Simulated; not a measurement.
**Predicting a coupling of KMnF3 from a short series in U**

How does one exchange coupling of KMnF3 follow the Hubbard U? One row of the series is withheld as a test of the fit.

Program: an electronic-structure code. Level of theory: LDA with U = 4 eV on Mn d; plane-wave spin-polarised DFT, collinear, default PAW files, exchange couplings from one run's states. Results are calculated unless marked as measured.

In doubt: couplings from runs with rigid moments are approximate, which bears on exchange couplings and what follows from them.

### Step 1. The starting structure

The structure is cubic, space group Pm-3m (No. 221). Conventional cell: a = 4.189 Å, b = 4.189 Å, c = 4.189 Å, α = 90.00°, β = 90.00°, γ = 90.00°. K has 12 F at 2.96 Å nearest. Nearest to Mn lie 6 F at 2.09 Å. Nearest to F lie 2 Mn at 2.09 Å and 4 K at 2.96 Å. Farther neighbours and most contacts between anions are not listed.

Coordinates:

```cif
data_structure
_symmetry_space_group_name_H-M 'P 1'
_symmetry_Int_Tables_number 1
_cell_length_a 8.3786
_cell_length_b 5.9246
_cell_length_c 5.9246
_cell_angle_alpha 60.000
_cell_angle_beta 45.000
_cell_angle_gamma 45.000
_cell_volume 147.05
loop_
_atom_site_label
_atom_site_type_symbol
_atom_site_fract_x
_atom_site_fract_y
_atom_site_fract_z
_atom_site_occupancy
K1 K 0.75000 0.50000 0.50000 1
K2 K 0.25000 0.50000 0.50000 1
Mn3 Mn 0.00000 0.00000 0.00000 1
Mn4 Mn 0.50000 0.00000 0.00000 1
F5 F 0.25000 0.00000 0.00000 1
F6 F 0.75000 0.00000 0.00000 1
F7 F 0.75000 0.50000 0.00000 1
F8 F 0.25000 0.50000 0.00000 1
F9 F 0.75000 0.00000 0.50000 1
F10 F 0.25000 0.00000 0.50000 1
```

### Step 2. The reference run

input.yaml

```yaml
crystal:
  lattice:
    - [8.3786, 0.0, 0.0]
    - [4.1893, 4.1893, 0.0]
    - [4.1893, 0.0, 4.1893]
  atoms:
    - { symbol: K, position: [0.75, 0.5, 0.5] }
    - { symbol: K, position: [0.25, 0.5, 0.5] }
    - { symbol: Mn, position: [0.0, 0.0, 0.0], spin: 4.2 }
    - { symbol: Mn, position: [0.5, 0.0, 0.0], spin: -4.2 }
    - { symbol: F, position: [0.25, 0.0, 0.0] }
    - { symbol: F, position: [0.75, 0.0, 0.0] }
    - { symbol: F, position: [0.75, 0.5, 0.0] }
    - { symbol: F, position: [0.25, 0.5, 0.0] }
    - { symbol: F, position: [0.75, 0.0, 0.5] }
    - { symbol: F, position: [0.25, 0.0, 0.5] }
magnetization:
  spin_polarized: true
kpoints:
  mp_grid: { grid: [3, 6, 6] }
  band_path:
    path:
      - [0.0, 0.0, 0.0]
      - [0.0, 0.5, 0.0]
      - [0.25, 0.625, 0.25]
      - [0.75, 0.75, 0.375]
      - [0.0, 0.0, 0.0]
      - [0.5, 0.5, 0.5]
      - [0.5, 0.75, 0.25]
    npoints: 11
hamiltonian:
  xc: lda
  hubbard:
    sites: [{ species: Mn, l: d, u_eff: 4.0, starting_ns: occupation_matrices }]
    projectors: ortho-atomic
scf:
  occupations: { method: fermi_dirac, width: 0.1 }
  lower_state_search: "off"
output:
  write_bands: true
  eigenstates:
    nscf_kmesh: { grid: [4, 8, 8] }
    top_band: c67
    exchange_couplings: { magnetic: [{ species: Mn }], moments: rigid }
checkpoint:
  read: ground.run
```

Command:

```
> dft run input.yaml --threads 4 --pin off --max-ram 8192MiB --backend cpu --events-out ev --progress --plain --runs-dir out
```

Numbers of over 12 decimals in the logs are rounded to 6 here.

Output:

```text
[...]
k-point 1 ↑: bands = [... 41 lower, 3.0973, 3.0973, 4.4979, 4.5148, 8.7353, 10.3279, 10.3279, 10.3386, ... 11 higher]
  k-point 2 ↑: bands = [... 41 lower, 3.2574, 3.2574, 4.3353, 4.4993, 9.7461, 10.3557, 10.3620, 10.3620, ... 11 higher]
  k-point 9 ↓: bands = [... 41 lower, 3.1895, 3.2173, 4.4858, 4.5714, 10.2697, 10.3447, 10.3527, 10.3783, ... 11 higher]
Occupation matrices written to <dir>
[key lines of the parts left out:]
SCF converged after 11 iterations
Magnetization: 0.0000 μB (45.0000 up, 45.0000 down)
Free energy (F): -15443.997758 eV
Fermi energy:    6.668233 eV
```

Wall time 21 s (4 threads of Arm Neoverse V2, shared host); peak memory 1 GiB.

The state is antiferromagnetic, the couplings are taken by the formula for rigid moments, and E = −Σ J_ij e_i·e_j over ordered pairs of unit vectors. The series follows the Mn–Mn pairs at 4.19 Å that are the strongest in this run. The other runs read the same saved state with another U_eff and converge it again.

### Step 3. The series

| U (eV) | J (meV) | mean-field temperature (K) | largest moment (μB) | cheapest rotation on the mesh | gap |
| --- | --- | --- | --- | --- | --- |
| 0 | -8.518 | 395 | 4.06 | not negative | open |
| 1.6 | ? | ? | ? | ? | ? |
| 2.8 | -4.709 | 214 | 4.15 | not negative | open |
| 4 | -3.68 | 166 | 4.17 | not negative | open |
| 5.2 | -2.873 | 129 | 4.19 | not negative | open |
| 6.4 | -2.234 | 100.0 | 4.21 | not negative | open |

The cheapest rotation is the lowest energy of a small turn of the moments; a negative one marks a state that is not the lowest by its couplings. Wanted: J at U = 1.6 eV.

### Step 4. The fit

As a first guess: antiferromagnetic exchange by virtual hops, direct or through an anion, goes as t²/(U + Δ) in its simplest form, with a hopping t and an offset Δ that U does not change. Then 1/|J| is a straight line in U: 1/|J| = a + b U.

| x = U | y = 1/\|J\| | x − x̄ | y − ȳ | fit |
| --- | --- | --- | --- | --- |
| 0 | 0.1174 | -3.68 | -0.162 | 0.09418 |
| 2.8 | 0.2124 | -0.880 | -0.0671 | 0.2351 |
| 4 | 0.2717 | 0.320 | -0.00770 | 0.2955 |
| 5.2 | 0.3481 | 1.52 | 0.0686 | 0.3560 |
| 6.4 | 0.4476 | 2.72 | 0.168 | 0.4164 |

With x̄ = 3.680 and ȳ = 0.2794, least squares gives b = Σ(x − x̄)(y − ȳ)/Σ(x − x̄)² = 0.05034 and a = ȳ − b x̄ = 0.09418. At x = 1.6 the line gives y = 0.1747, so J = -5.72 meV.

### Step 5. What came out

```yaml
j_predicted_by_the_fit: -5.72 meV
j_of_the_withheld_run: -6.04 meV
mean_field_temperature_of_the_withheld_run: 276 K
largest_moment_of_the_withheld_run: 4.12 μB
its_cheapest_rotation_and_gap: not negative, open
```

What this shows: The fit predicts -5.72 meV, and the withheld run gave -6.04 meV: a miss of 5.3 %. The line holds the rows used within 25 % of J, so this law does not describe the series. No offset Δ is read from this fit. A straight line in J itself holds these rows as well or better (within 24 %), so the series does not single out the hopping form.

What this leaves open: Couplings at rigid moments can miss size and sign. Temperatures are mean-field values for classical spins, which lie above the model's own transition. Against total energies, these couplings put the other orders at 14 meV («antiferro q=(0,1/2,1/2) +−», self-consistent 11), 29 meV («antiferro q=(0,0,1/2) +−», self-consistent 22) and 44 meV («ferro +», self-consistent 35) a magnetic atom above «antiferro q=(1/2,1/2,1/2) +−» (free energies at a smearing of 0.1 eV; pairs out to 10.3 Å, the last 1 Å of which moves the sums by up to 0.0025 meV; q in fractions of the reciprocal vectors of the smallest cell). The cell is a database entry; whether it is the phase that this substance takes at low temperature was not checked, so the results belong to this structure alone. The program's own search for lower states was off in the run that this rests on.

[Logs and program files are shortened in this print: banners, set-up blocks, solver, clock and traceback lines can be left out without a mark of their own.]

[Logs are printed without paths, hosts, clocks, repeated set-up lines and the standing remarks that a program may print on its own settings, such as how far it seeks lower states.]

[Hosts, paths, dates, database ids (printed as entryN), source tags and the programs' standing remarks are cut or masked in the printed files.]

[Where a cell is said to come from a database of computed structures, the database is the Materials Project.]
